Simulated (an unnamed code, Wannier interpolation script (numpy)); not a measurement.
# MnHg: Hall response under strain, part 2 of 2

How sensitive is the Hall response of MnHg to the lattice?

unnamed code; PBE, plane waves, spinors with spin–orbit coupling; Wannier interpolation.

So far. Step 5 (Self-consistent run, the unnamed code): The run ends ferromagnetic, in the typed pattern. Step 6 (The Wannier set): The run wrote the overlaps, projections and energies for the next step.

### Step 7. Berry-phase sums

Level of this step: Wannier interpolation of PBE plane-wave DFT on spinors with spin-orbit coupling, norm-conserving fully relativistic potentials; rigid bands, intrinsic parts; majority spin along the axis (Wannier interpolation script (numpy)).

The script again builds its own model from the overlaps and sums it.

berry.in reads:

```
seed = w
model = projections
fermi_energy = 16.36282
temperature = 300
threads = 2
electrons = 19
moments = -0.000 -0.000 3.650  -0.000 -0.000 0.018
meshes = 16 16 16  36 36 36  56 56 56
reduce_mesh = true
outer_window = 6.48 52.11
frozen_window = 6.48 19.36
subspace_iterations = 15
spread_steps = 150
start = atomic
l_leaves_out = 2 5  # p shells of the metals
broadening = 0.1
plane = -0.5 -0.0 -0.5  1 0 0  0 0 1
plane_points = 61
node_window = 0.2
node_mesh = 14
tight_binding_limit = true
bands_file = bands.tsv
path = 0 0 0  0 0.5 0  0.5 0.5 0  0 0 0  0 0 0.5  0 0.5 0.5
check_window = 1.5
```

Started as:

```sh
> python berry.py berry.in
```

Numbers of over 12 decimals in the logs are rounded to 6 here.

The program printed:

```text
Wannier interpolation of Berry-phase quantities

 bands 92, functions 36, k-points 64 (4 4 4), neighbours 6
 states in the outer window: 66 to 75; frozen: 22 to 27
 subspace: Omega_I = 25.6305 A^2 after 15 iterations; least singular value of the projections 1.20e-01; spread descent 150 steps; share on the trial orbitals 0.9878
 total spread 31.7212 A^2
   n      centre (A)                     spread (A^2)
   1    1.6447    0.9678    1.6910     1.0032
   2    0.9204    1.6384    1.6911     1.0337
   3    1.6405    1.6409    1.0194     0.9993
   4    1.6407    1.6416    0.9629     1.0419
   5    0.9679    1.6375    1.6913     1.0028
   6    2.3621    1.6438    1.6903     1.0329
[...]
sums are averaged over 16 operations of the point group (8 with time reversal)
 Fermi level of the model for 19 electrons at 300 K: 16.2975 eV (-65 meV from the typed one)

 bands on the path within 1.5 eV of the Fermi level: miss against the run's own, r.m.s. 21.6 meV, largest 160 meV (696 levels)
 model ready after 31 s

 anomalous Hall conductivity at the Fermi level (S/cm)
   mesh            T = 0: yz          zx          xy    |  T: yz          zx          xy       seconds   points summed
   16   16   16          0.0         0.0       -10.2  |         0.0         0.0       -13.8      10.2      4096
   36   36   36          0.0         0.0       -17.2  |         0.0         0.0         2.4      11.9      4800
   56   56   56          0.0         0.0       -22.7  |         0.0         0.0        47.9      45.4     18432
 mesh 16 16 16: spin Hall z:xy x:yz y:zx     107.6      10.4    -113.9; orbital     944.0    1013.0    1037.1; Nernst   0.000   0.000  -0.852
 mesh 36 36 36: spin Hall z:xy x:yz y:zx     126.7     -26.8     -54.6; orbital     950.4     990.1    1016.3; Nernst   0.000   0.000  -0.344
 mesh 56 56 56: spin Hall z:xy x:yz y:zx     137.7     -18.4     -41.1; orbital     952.3     984.3    1015.1; Nernst   0.000   0.000  -0.485
 without the off-diagonal position elements, mesh 36 36 36, at T:         0.0         0.0        12.2
 largest part removed by the averaging on the shifted mesh 16 16 16 (noise of model and mesh): ahc 9, shc 92, ohc 48

 at the Fermi level, T = 300 K: states below 19.000, density of states 1.195 /eV a cell
 anomalous Nernst conductivity yz zx xy (A/(m K)):     0.000     0.000    -0.485
 plasma energies xx yy zz (eV):    6.048    6.048    5.734
 spin moment of the model (muB):    0.000    0.000    4.030
 orbital moment about the atoms (muB):   0.0000   0.0000   0.0110
 spin Hall conductivity ((hbar/e) S/cm); rows current, columns field
   x         0.0        0.0        0.0
             0.0        0.0      -18.4
             0.0       41.1        0.0
   y         0.0        0.0       18.4
             0.0        0.0        0.0
           -41.1        0.0        0.0
   z         0.0      137.7        0.0
          -137.7        0.0        0.0
             0.0        0.0        0.0
 orbital (atom-centred) Hall conductivity ((hbar/e) S/cm); rows current, columns field
   x         0.0        0.0        0.0
             0.0        0.0      984.3
             0.0    -1015.1        0.0
   y         0.0        0.0     -984.3
             0.0        0.0        0.0
          1015.1        0.0        0.0
   z         0.0      952.3        0.0
          -952.3        0.0        0.0
             0.0        0.0        0.0
[...]
curvature map on 61 x 61 points: largest |Omega| x y z (A^2)       45.9        3.4       24.6

 touching points of neighbouring bands within 0.2 eV: 6 found (5 s; the search isn't exhaustive)
    k (fractional)              lower band  E-EF (eV)  Chern number
  -0.3451  -0.2708   0.0000       19      -0.124 line or unresolved
  -0.2745  -0.3479   0.0000       19      -0.155 line or unresolved
   0.1378  -0.1674  -0.1563       18       0.191 line or unresolved
   0.0000   0.0000  -0.2462       19       0.173       -1
  -0.1967   0.3067   0.0000       19       0.168 line or unresolved
   0.2782  -0.3495  -0.0001       19      -0.167 line or unresolved

 done after 120 s
```

Elapsed: 2 min, on 2 threads of Arm Neoverse N1, shared host; peak memory 0.33 GiB; 3.4 min of CPU time.

Counting electrons on the dense mesh moves the Fermi energy by -65 meV from the typed one; the mesh and smearing of the self-consistent run and the miss of the model all enter. All sums of the script use the moved value.

The model follows the run's bands within 1.5 eV of the Fermi energy to 22 meV r.m.s. and 160 meV at worst, inside the 50 and 400 meV that were set as limits.

On the meshes from coarse to fine the Hall conductivity along the spin axis at 300 K reads -14, 2 and 48 S/cm. The last step changes it by about 95 %, so the sum is not converged.

On the meshes from coarse to fine the spin Hall component z:xy at 300 K reads 108, 127 and 138 (hbar/e) S/cm. The last step changes it by about 8 %.

### Step 8. The other members

The remaining members follow the same steps, on meshes that follow the cell. Their meshes and the values on the three meshes of the zone sum are listed; a run whose values don't stand shows the reason.

```tsv
run	SCF mesh	Wannier mesh	finest sum	net moment (μB)	Hall value where the run is magnetic, else spin Hall, on the three meshes
volume strain +0.030	6×6×6	4×4×4	52×52×52	4.12	-76, 43, 6
axial strain -0.040	6×6×7	4×4×4	56×56×56	4.05	-52, -103, -74
axial strain +0.040	7×7×6	4×4×4	56×56×56	3.98	-35, 36, 39
```

### Step 9. The runs together

```tsv
run	Hall conductivity along the spin axis (S/cm)	spin Hall conductivity ((hbar/e) S/cm)	miss along the path near the Fermi energy, r.m.s. (eV)	core-minutes
unstrained	14	103	0.0209	22
axial strain +0.020	48	138	0.0216	18
volume strain +0.030	6	113	0.0200	17
axial strain -0.040	-74	56	0.0163	20
axial strain +0.040	39	155	0.0230	18
```

The runs together. Table of anomalous Hall conductivity by shift of the Fermi energy, zero at the neutral filling:

```tsv
shift of the Fermi energy (eV)	unstrained (S/cm)	axial strain +0.020 (S/cm)	volume strain +0.030 (S/cm)	axial strain -0.040 (S/cm)	axial strain +0.040 (S/cm)
-1.50	-150	-140	-143	-115	-113
-1.35	-175	-173	-129	-179	-201
-1.20	-219	-215	-228	-242	-191
-1.05	-290	-309	-238	-252	-212
-0.90	-381	-422	-341	-287	-439
-0.75	-386	-464	-388	-367	-512
-0.60	-242	-312	-252	-255	-346
-0.45	-223	-273	-247	-237	-302
-0.30	-129	-170	-143	-157	-172
-0.15	-38.6	-29.6	-37.1	-90.2	-49.9
0.00	14.1	47.9	5.5	-73.8	39.4
0.15	16.2	50	-14.8	36.8	25
0.30	-123	-207	-254	-257	-165
0.45	-195	-199	-269	-418	-125
0.60	-389	-169	-390	-284	-32.9
0.75	-39.7	181	-392	-401	191
0.90	438	478	358	166	221
1.05	-23.5	53.5	-59.5	265	41.7
1.20	61.6	-105	-292	263	-193
1.35	-132	-158	-53.4	144	-140
1.50	329	81.9	-352	595	38.5
```

### Step 10. Summary of results

| Item | Value |
| --- | --- |
| Hall conductivity along the spin axis, unstrained | 14 S/cm, in doubt |
| Hall conductivity along the spin axis, axial strain +0.020 | 48 S/cm, in doubt |
| Hall conductivity along the spin axis, volume strain +0.030 | 6 S/cm, in doubt |
| Hall conductivity along the spin axis, axial strain -0.040 | -74 S/cm, in doubt |
| Hall conductivity along the spin axis, axial strain +0.040 | 39 S/cm, in doubt |

What this shows: The Hall conductivity along the spin axis spans -74 to 48, but some of these values are in doubt, so no trend is shown. Atoms moved with the cell and were not relaxed. In doubt for unstrained: the Hall value (not converged in the mesh) and the spin Hall value (not converged in the mesh; on the coarsest mesh the averaging over the point group removed a part that isn't small against it). In doubt for axial strain +0.020: the Hall value (not converged in the mesh) and the spin Hall value (on the coarsest mesh the averaging over the point group removed a part that isn't small against it). In doubt for volume strain +0.030: the Hall value (not converged in the mesh) and the spin Hall value (not converged in the mesh; on the coarsest mesh the averaging over the point group removed a part that isn't small against it). In doubt for axial strain -0.040: the Hall value (not converged in the mesh) and the spin Hall value (not converged in the mesh; on the coarsest mesh the averaging over the point group removed a part that isn't small against it). In doubt for axial strain +0.040: the Hall value (the coarsest mesh lies far off, so two meshes alone agree). The net moments of the self-consistent runs, an atom, are 2.02 μB (unstrained), 2.01 μB (axial strain +0.020), 2.06 μB (volume strain +0.030), 2.03 μB (axial strain -0.040) and 1.99 μB (axial strain +0.040). The last mesh step of the sums reaches 45 S/cm, and differences under that aren't resolved. The key l_leaves_out is set in some of the runs alone, so the orbital Hall values in their logs rest on different operators. Some of the Wannier steps also ran the program's own minimisation, which adds to their cost and isn't used in the sums. Axial strain changes the main axis by the stated share at fixed volume. Only the intrinsic part is computed; wherever there are carriers, scattering adds side-jump and skew parts of either sign. The typed magnetic state was kept; it was not shown to be the lowest, and a real sample may order otherwise.

[Logs and program files are shortened in this print: banners, set-up blocks, solver, clock and traceback lines can be left out without a mark of their own.]

[Logs are printed without paths, hosts, clocks, repeated set-up lines and the standing remarks that a program may print on its own settings, such as how far it seeks lower states.]

[Hosts, paths, dates, database ids (printed as entryN), source tags and the programs' standing remarks are cut or masked in the printed files.]

[Where a cell is said to come from a database of computed structures, the database is the Materials Project.]

[Lattice constants of own cells that a recipe calls measured were typed without a cited source.]
